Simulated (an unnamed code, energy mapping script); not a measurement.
# CrI2 monolayer: exchange couplings from total energies, part 2 of 2

Aim: the exchange couplings of CrI2 monolayer from the energies of a few collinear orders, and the ordering temperature that they give.

LDA with U = 1.75 eV on Cr d, ortho-atomic projectors; plane waves, U on orthogonalised atomic orbitals unless named otherwise, collinear spin, no spin–orbit coupling.

So far. Step 4 (Compensated +− start in cell A (6 atoms)): The run ends antiferromagnetic, 11.37 meV a magnetic atom above the parallel order of its cell, a difference that unlike orbital or electronic states can set, not exchange alone (energies taken at zero occupation width, not the printed F). Step 5 (Run 3 (parallel; cell B, 9 atoms)): The run ends ferromagnetic.

**6. Uncompensated ++− start in cell B (9 atoms)**

This order reverses 4 of the 6 neighbours at 4.10 Å and 0 of the 6 neighbours at 7.10 Å, counted for an average magnetic atom.

input.yaml reads:

```yaml
crystal:
  lattice:
    - [0.0, 7.103472458, 0.0]
    - [-6.151787604, 10.655208687, 0.0]
    - [0.0, 0.0, 18.25888]
  atoms:
    - { symbol: Cr, position: [0.666667, 0.666666333, 0.500291], spin: 3.0 }
    - { symbol: Cr, position: [0.666667, 0.999999667, 0.500291], spin: 3.0 }
    - { symbol: Cr, position: [0.666667, 0.333333, 0.500291], spin: -3.0 }
    - { symbol: I, position: [3.33e-07, 0.333333, 0.410759] }
    - { symbol: I, position: [3.33e-07, 0.666666334, 0.410759] }
    - { symbol: I, position: [3.33e-07, 0.999999667, 0.410759] }
    - { symbol: I, position: [0.333333667, 0.999999666, 0.589241] }
    - { symbol: I, position: [0.333333667, 0.333333, 0.589241] }
    - { symbol: I, position: [0.333333667, 0.666666333, 0.589241] }
magnetization:
  spin_polarized: true
kpoints:
  mp_grid: { grid: [9, 9, 1] }
hamiltonian:
  xc: lda
  hubbard:
    sites:
      - { species: Cr, l: d, u_eff: 1.75 }
      - { site: 0, l: d, u_eff: 1.75, starting_ns: [{ spin: up, occupation_matrix: cr1_major }, { spin: down, occupation_matrix: cr1_minor }] }
      - { site: 1, l: d, u_eff: 1.75, starting_ns: [{ spin: up, occupation_matrix: cr1_major }, { spin: down, occupation_matrix: cr1_minor }] }
      - { site: 2, l: d, u_eff: 1.75, starting_ns: [{ spin: up, occupation_matrix: cr1_minor }, { spin: down, occupation_matrix: cr1_major }] }
    projectors: ortho-atomic
    occupation_matrices:
      cr1_major:
        matrix:
          - [0.991, 0.0, 0.0, 0.0, 0.0]
          - [0.0, 0.82, 0.0, 0.0, 0.118]
          - [0.0, 0.0, 0.82, 0.118, 0.0]
          - [0.0, 0.0, 0.118, 0.91, 0.0]
          - [0.0, 0.118, 0.0, 0.0, 0.91]
      cr1_minor:
        matrix:
          - [0.034, 0.0, 0.0, 0.0, 0.0]
          - [0.0, 0.099, 0.0, 0.0, -0.047]
          - [0.0, 0.0, 0.099, -0.047, 0.0]
          - [0.0, 0.0, -0.047, 0.068, 0.0]
          - [0.0, -0.047, 0.0, 0.0, 0.068]
scf:
  occupations: { method: fermi_dirac, width: 0.05 }
output:
  eigenvalues: true
```

Run with:

```sh
> dft run input.yaml --threads 4 --pin off --max-ram 8192MiB --backend cpu --events-out ev --progress --plain --runs-dir out
```

Numbers of over 12 decimals in the logs are rounded to 6 here.

Log:

```text
[...]
Crystal: 9 atoms, lattice volume = 797.896 Å³
Basis set: ecut = 420 eV, 15583 PW (Γ)
Bands: 92, of which v1, the nominal top of the filled ones, is band 72 counted from 1 (71 counted from 0)
Symmetry: 6 space group operations
[...]
k-points: 12 of 81 (time reversal used)
[...]
Starting moments: Σ|m| = 9 μB on 3 of 9 sites
[...]
k-point 1 ↑: bands = [... 68 lower, -2.0818, -2.0616, -1.9444, -1.9118, -0.5800, -0.5601, -0.3435, -0.2760, ... 16 higher]
  k-point 2 ↑: bands = [... 68 lower, -2.1330, -2.0655, -1.9591, -1.8841, -0.6161, -0.5785, -0.4109, -0.2938, ... 16 higher]
  k-point 11 ↓: bands = [... 68 lower, -2.0594, -0.4372, -0.4372, 1.6253, 1.8547, 1.8547, 2.4101, 2.4577, ... 16 higher]
Occupation matrices written to <dir>
[key lines of the parts left out:]
SCF converged after 49 iterations
Magnetization: 3.9608 μB (73.9804 up, 70.0196 down)
Free energy (F): -54102.050029 eV
Fermi energy:    -0.468987 eV
```

Wall time 3.3 min (4 threads of Arm Neoverse V2, shared host); peak memory 2.7 GiB.

The run ends ferrimagnetic, 63.60 meV a magnetic atom above the parallel order of its cell, a difference that unlike orbital or electronic states can set, not exchange alone (energies taken at zero occupation width, not the printed F).

**7. Order 5: parallel, cell C of 9 atoms**

The parallel order again, as the reference for this cell.

This run holds the same structure in another cell (a 7.103 → 4.101 Å, γ 30.0 → 120.0°).

input.yaml reads:

```yaml
crystal:
  lattice:
    - [4.101191736, 0.0, 0.0]
    - [-6.151787604, 10.655208687, 0.0]
    - [0.0, 0.0, 18.25888]
  atoms:
    - { symbol: Cr, position: [0.666667, 0.111111, 0.500291], spin: 3.0 }
    - { symbol: Cr, position: [0.666667, 0.444444333, 0.500291], spin: 3.0 }
    - { symbol: Cr, position: [0.666667, 0.777777667, 0.500291], spin: 3.0 }
    - { symbol: I, position: [3.33e-07, 0.333333222, 0.410759] }
    - { symbol: I, position: [3.33e-07, 0.666666556, 0.410759] }
    - { symbol: I, position: [3.33e-07, 0.999999889, 0.410759] }
    - { symbol: I, position: [0.333333667, 0.222222111, 0.589241] }
    - { symbol: I, position: [0.333333667, 0.555555444, 0.589241] }
    - { symbol: I, position: [0.333333667, 0.888888778, 0.589241] }
magnetization:
  spin_polarized: true
kpoints:
  mp_grid: { grid: [9, 3, 1] }
hamiltonian:
  xc: lda
  hubbard:
    sites:
      - { species: Cr, l: d, u_eff: 1.75 }
      - { site: 0, l: d, u_eff: 1.75, starting_ns: [{ spin: up, occupation_matrix: cr1_major }, { spin: down, occupation_matrix: cr1_minor }] }
      - { site: 1, l: d, u_eff: 1.75, starting_ns: [{ spin: up, occupation_matrix: cr1_major }, { spin: down, occupation_matrix: cr1_minor }] }
      - { site: 2, l: d, u_eff: 1.75, starting_ns: [{ spin: up, occupation_matrix: cr1_major }, { spin: down, occupation_matrix: cr1_minor }] }
    projectors: ortho-atomic
    occupation_matrices:
      cr1_major:
        matrix:
          - [0.991, 0.0, 0.0, 0.0, 0.0]
          - [0.0, 0.82, 0.0, 0.0, 0.118]
          - [0.0, 0.0, 0.82, 0.118, 0.0]
          - [0.0, 0.0, 0.118, 0.91, 0.0]
          - [0.0, 0.118, 0.0, 0.0, 0.91]
      cr1_minor:
        matrix:
          - [0.034, 0.0, 0.0, 0.0, 0.0]
          - [0.0, 0.099, 0.0, 0.0, -0.047]
          - [0.0, 0.0, 0.099, -0.047, 0.0]
          - [0.0, 0.0, -0.047, 0.068, 0.0]
          - [0.0, -0.047, 0.0, 0.0, 0.068]
scf:
  occupations: { method: fermi_dirac, width: 0.05 }
output:
  eigenvalues: true
```

Log:

```text
[...]
Crystal: 9 atoms, lattice volume = 797.896 Å³
Basis set: ecut = 420 eV, 15569 PW (Γ)
Bands: 92, of which v1, the nominal top of the filled ones, is band 72 counted from 1 (71 counted from 0)
Symmetry: 6 space group operations
[...]
k-points: 10 of 27 (time reversal used)
[...]
Starting moments: Σ|m| = 9 μB on 3 of 9 sites
[...]
k-point 1 ↑: bands = [... 68 lower, -2.4444, -2.2660, -2.1415, -1.9057, -1.8852, -1.8731, -1.8602, -0.7311, ... 16 higher]
  k-point 2 ↑: bands = [... 68 lower, -2.4243, -2.1963, -2.0184, -1.9786, -1.9116, -1.8852, -1.8602, -0.6213, ... 16 higher]
  k-point 9 ↓: bands = [... 68 lower, 2.0866, 2.1531, 2.3199, 2.4043, 2.4043, 2.4299, 2.4299, 2.6995, ... 16 higher]
Occupation matrices written to <dir>
[key lines of the parts left out:]
SCF converged after 14 iterations
Magnetization: 12.0000 μB (78.0000 up, 66.0000 down)
Free energy (F): -54102.210832 eV
Fermi energy:    -0.422915 eV
```

The job ended after 68 s (4 threads; peak memory 2.4 GiB).

The run ends ferromagnetic. For each magnetic atom its energy differs from the parallel run of the first cell by 0.28 meV, an error that one common reference would have brought in.

**8. Order 6: uncompensated ++−, cell C of 9 atoms**

This order reverses 2.67 of the 6 neighbours at 4.10 Å and 4 of the 6 neighbours at 7.10 Å, counted for an average magnetic atom.

Changes to input.yaml since step 7:

```diff
@@ -8,3 +8,3 @@
     - { symbol: Cr, position: [0.666667, 0.444444333, 0.500291], spin: 3.0 }
-    - { symbol: Cr, position: [0.666667, 0.777777667, 0.500291], spin: 3.0 }
+    - { symbol: Cr, position: [0.666667, 0.777777667, 0.500291], spin: -3.0 }
     - { symbol: I, position: [3.33e-07, 0.333333222, 0.410759] }
@@ -26,3 +26,3 @@
       - { site: 1, l: d, u_eff: 1.75, starting_ns: [{ spin: up, occupation_matrix: cr1_major }, { spin: down, occupation_matrix: cr1_minor }] }
-      - { site: 2, l: d, u_eff: 1.75, starting_ns: [{ spin: up, occupation_matrix: cr1_major }, { spin: down, occupation_matrix: cr1_minor }] }
+      - { site: 2, l: d, u_eff: 1.75, starting_ns: [{ spin: up, occupation_matrix: cr1_minor }, { spin: down, occupation_matrix: cr1_major }] }
     projectors: ortho-atomic
```

Log:

```text
[...]
Crystal: 9 atoms, lattice volume = 797.896 Å³
Basis set: ecut = 420 eV, 15569 PW (Γ)
Bands: 92, of which v1, the nominal top of the filled ones, is band 72 counted from 1 (71 counted from 0)
Symmetry: 2 space group operations
[...]
k-points: 10 of 27 (time reversal used)
[...]
Starting moments: Σ|m| = 9 μB on 3 of 9 sites
[...]
k-point 1 ↑: bands = [... 68 lower, -2.0848, -2.0767, -1.9063, -1.8504, -0.5302, -0.3535, -0.3119, -0.2791, ... 16 higher]
  k-point 2 ↑: bands = [... 68 lower, -2.1101, -2.0614, -1.9256, -1.8879, -0.5789, -0.5489, -0.3971, -0.2139, ... 16 higher]
  k-point 9 ↓: bands = [... 68 lower, -2.1123, -0.5214, -0.4098, 1.7095, 1.7839, 2.1286, 2.2216, 2.2866, ... 16 higher]
Occupation matrices written to <dir>
[key lines of the parts left out:]
SCF converged after 51 iterations
Magnetization: 4.0097 μB (74.0048 up, 69.9952 down)
Free energy (F): -54102.109900 eV
Fermi energy:    -0.445378 eV
```

It took 2.6 min on 4 threads; peak memory 2.4 GiB; 10 min of CPU time.

The run ends ferrimagnetic, 33.71 meV a magnetic atom above the parallel order of its cell, a difference that unlike orbital or electronic states can set, not exchange alone (energies taken at zero occupation width, not the printed F).

**9. Parallel start in cell D (12 atoms)**

A new cell needs its own zero of energy.

input.yaml reads:

```yaml
crystal:
  lattice:
    - [0.0, 7.103472458, 0.0]
    - [-8.202383472, 14.206944916, 0.0]
    - [0.0, 0.0, 18.25888]
  atoms:
    - { symbol: Cr, position: [0.666667, 0.74999975, 0.500291], spin: 3.0 }
    - { symbol: Cr, position: [0.666667, 0.99999975, 0.500291], spin: 3.0 }
    - { symbol: Cr, position: [0.666667, 0.24999975, 0.500291], spin: 3.0 }
    - { symbol: Cr, position: [0.666667, 0.49999975, 0.500291], spin: 3.0 }
    - { symbol: I, position: [3.33e-07, 0.24999975, 0.410759] }
    - { symbol: I, position: [3.33e-07, 0.49999975, 0.410759] }
    - { symbol: I, position: [3.33e-07, 0.74999975, 0.410759] }
    - { symbol: I, position: [3.33e-07, 0.99999975, 0.410759] }
    - { symbol: I, position: [0.333333667, 0.99999975, 0.589241] }
    - { symbol: I, position: [0.333333667, 0.24999975, 0.589241] }
    - { symbol: I, position: [0.333333667, 0.49999975, 0.589241] }
    - { symbol: I, position: [0.333333667, 0.74999975, 0.589241] }
magnetization:
  spin_polarized: true
kpoints:
  mp_grid: { grid: [10, 5, 1] }
hamiltonian:
  xc: lda
  hubbard:
    sites:
      - { species: Cr, l: d, u_eff: 1.75 }
      - { site: 0, l: d, u_eff: 1.75, starting_ns: [{ spin: up, occupation_matrix: cr1_major }, { spin: down, occupation_matrix: cr1_minor }] }
      - { site: 1, l: d, u_eff: 1.75, starting_ns: [{ spin: up, occupation_matrix: cr1_major }, { spin: down, occupation_matrix: cr1_minor }] }
      - { site: 2, l: d, u_eff: 1.75, starting_ns: [{ spin: up, occupation_matrix: cr1_major }, { spin: down, occupation_matrix: cr1_minor }] }
      - { site: 3, l: d, u_eff: 1.75, starting_ns: [{ spin: up, occupation_matrix: cr1_major }, { spin: down, occupation_matrix: cr1_minor }] }
    projectors: ortho-atomic
    occupation_matrices:
      cr1_major:
        matrix:
          - [0.991, 0.0, 0.0, 0.0, 0.0]
          - [0.0, 0.82, 0.0, 0.0, 0.118]
          - [0.0, 0.0, 0.82, 0.118, 0.0]
          - [0.0, 0.0, 0.118, 0.91, 0.0]
          - [0.0, 0.118, 0.0, 0.0, 0.91]
      cr1_minor:
        matrix:
          - [0.034, 0.0, 0.0, 0.0, 0.0]
          - [0.0, 0.099, 0.0, 0.0, -0.047]
          - [0.0, 0.0, 0.099, -0.047, 0.0]
          - [0.0, 0.0, -0.047, 0.068, 0.0]
          - [0.0, -0.047, 0.0, 0.0, 0.068]
scf:
  occupations: { method: fermi_dirac, width: 0.05 }
output:
  eigenvalues: true
```

Log:

```text
[...]
Crystal: 12 atoms, lattice volume = 1063.861 Å³
Basis set: ecut = 420 eV, 20805 PW (Γ)
Bands: 123, of which v1, the nominal top of the filled ones, is band 96 counted from 1 (95 counted from 0)
Symmetry: 8 space group operations
[...]
k-points: 18 of 50 (time reversal used)
[...]
Starting moments: Σ|m| = 12 μB on 4 of 12 sites
[...]
k-point 1 ↑: bands = [... 92 lower, -2.2493, -2.1407, -2.1224, -2.0765, -2.0118, -1.9068, -1.9030, -1.8771, ... 23 higher]
  k-point 2 ↑: bands = [... 92 lower, -2.1592, -2.0775, -2.0594, -2.0411, -1.9177, -1.8898, -1.8723, -1.8519, ... 23 higher]
  k-point 17 ↓: bands = [... 92 lower, 2.1347, 2.1347, 2.3526, 2.3526, 2.3959, 2.3959, 2.4492, 2.4492, ... 23 higher]
Occupation matrices written to <dir>
[key lines of the parts left out:]
SCF converged after 20 iterations
Magnetization: 16.0000 μB (104.0000 up, 88.0000 down)
Free energy (F): -72136.287569 eV
Fermi energy:    -0.416992 eV
```

The job ended after 5.3 min (4 threads; peak memory 5.3 GiB).

The run ends ferromagnetic. For each magnetic atom its energy differs from the parallel run of the first cell by -1.86 meV, an error that one common reference would have brought in.

**10. Order 8: compensated ++−−, cell D of 12 atoms**

Reversing part of the moments probes the couplings between the two sets.

Changes to input.yaml since step 9:

```diff
@@ -8,4 +8,4 @@
     - { symbol: Cr, position: [0.666667, 0.99999975, 0.500291], spin: 3.0 }
-    - { symbol: Cr, position: [0.666667, 0.24999975, 0.500291], spin: 3.0 }
-    - { symbol: Cr, position: [0.666667, 0.49999975, 0.500291], spin: 3.0 }
+    - { symbol: Cr, position: [0.666667, 0.24999975, 0.500291], spin: -3.0 }
+    - { symbol: Cr, position: [0.666667, 0.49999975, 0.500291], spin: -3.0 }
     - { symbol: I, position: [3.33e-07, 0.24999975, 0.410759] }
@@ -29,4 +29,4 @@
       - { site: 1, l: d, u_eff: 1.75, starting_ns: [{ spin: up, occupation_matrix: cr1_major }, { spin: down, occupation_matrix: cr1_minor }] }
-      - { site: 2, l: d, u_eff: 1.75, starting_ns: [{ spin: up, occupation_matrix: cr1_major }, { spin: down, occupation_matrix: cr1_minor }] }
-      - { site: 3, l: d, u_eff: 1.75, starting_ns: [{ spin: up, occupation_matrix: cr1_major }, { spin: down, occupation_matrix: cr1_minor }] }
+      - { site: 2, l: d, u_eff: 1.75, starting_ns: [{ spin: up, occupation_matrix: cr1_minor }, { spin: down, occupation_matrix: cr1_major }] }
+      - { site: 3, l: d, u_eff: 1.75, starting_ns: [{ spin: up, occupation_matrix: cr1_minor }, { spin: down, occupation_matrix: cr1_major }] }
     projectors: ortho-atomic
```

Log:

```text
Engine: dft, aarch64-unknown-linux-gnu
Pseudopotentials: kind: paw
Pseudopotential: Cr, paw, valence charge 14, recommended cutoff 420 eV (normal), Cr.paw
Pseudopotential: I, paw, valence charge 17, recommended cutoff 420 eV (normal), I.paw
Functional definition: SPW92
  exchange = slater_x
  correlation = pw_c
Crystal: 12 atoms, lattice volume = 1063.861 Å³
Basis set: ecut = 420 eV, 20805 PW (Γ)
Bands: 123, of which v1, the nominal top of the filled ones, is band 96 counted from 1 (95 counted from 0)
Symmetry: 2 space group operations
[...]
point 4 (+, 2.6e-2 eV away): F - F(close) = -1.380e-3 eV
  point 5 (+, 1.0e-1 eV away): F - F(close) = -5.047e-3 eV
  point 6 (+, 4.1e-1 eV away): F - F(close) = -1.322e-2 eV
  point 7 (+, 1.6e0 eV away): F - F(close) = +7.993e-3 eV
  point 8 (-, 2.6e-2 eV away): F - F(close) = -1.333e-3 eV
  point 9 (-, 1.0e-1 eV away): F - F(close) = -4.618e-3 eV
  point 10 (-, 4.1e-1 eV away): F - F(close) = -1.011e-2 eV
  point 11 (-, 1.6e0 eV away): F - F(close) = +2.494e-2 eV
[...]
Starting moments: Σ|m| = 12 μB on 4 of 12 sites; this step starts from the density that it was given
[...]
SCF 2 converged in 17 iterations: F = -72136.081784 eV  dr2 = 6.36e-11
```

The job ended after 9.9 min (4 threads; peak memory 6.3 GiB).

The run was stopped unfinished when the time set aside for it ran out, so what it printed is not taken as a result.

**11. The fit**

Each energy difference is a sum of couplings weighted by the pairs that the order reverses. A few near shells are fitted to the differences by least squares. Energies are those extrapolated to zero occupation width, not the free energies F.

The orders side by side; each is measured from the parallel order in the same cell and on the same mesh:

```csv
order,atoms,energy (meV a magnetic atom),moments (μB),moments kept as typed,"opposed neighbours at 4.10, 7.10 Å"
parallel in cell A,6,0.00,3.81,yes,"0, 0"
compensated +− in cell A,6,11.37,3.77,yes,"4, 4"
parallel in cell B,9,0.00,3.81,yes,"0, 0"
uncompensated ++− in cell B,9,63.60,3.76 to 3.78,yes,"4, 0"
parallel in cell C,9,0.00,3.81,yes,"0, 0"
uncompensated ++− in cell C,9,33.71,3.74 to 3.78,yes,"2.67, 4"
parallel in cell D,12,0.00,3.81,yes,"0, 0"
```

The Heisenberg fit (each pair counts twice, positive J is ferromagnetic):

| pair | distance (Å) | neighbours | J (meV) |
| --- | --- | --- | --- |
| Cr–Cr | 4.10 | 6 | 7.09 |
| Cr–Cr | 7.10 | 6 | -3.09 |

**12. Outcome**

```json
{
 "couplings": "not to be trusted"
}
```

**Reading.** Between the runs the occupations of the corrected shell change by more than 0.2 electrons in one orbital, or the parallel runs differ in their moments. Whether a run was caught in another orbital state or the shell answers to the reversal itself, the energy differences hold more than the exchange of fixed moments, so a Heisenberg reading is in doubt.

[Logs and program files are shortened in this print: banners, set-up blocks, solver, clock and traceback lines can be left out without a mark of their own.]

[Logs are printed without paths, hosts, clocks, repeated set-up lines and the standing remarks that a program may print on its own settings, such as how far it seeks lower states.]

[Hosts, paths, dates, database ids (printed as entryN), source tags and the programs' standing remarks are cut or masked in the printed files.]

[Where a cell is said to come from a database of computed structures, the database is the Materials Project.]
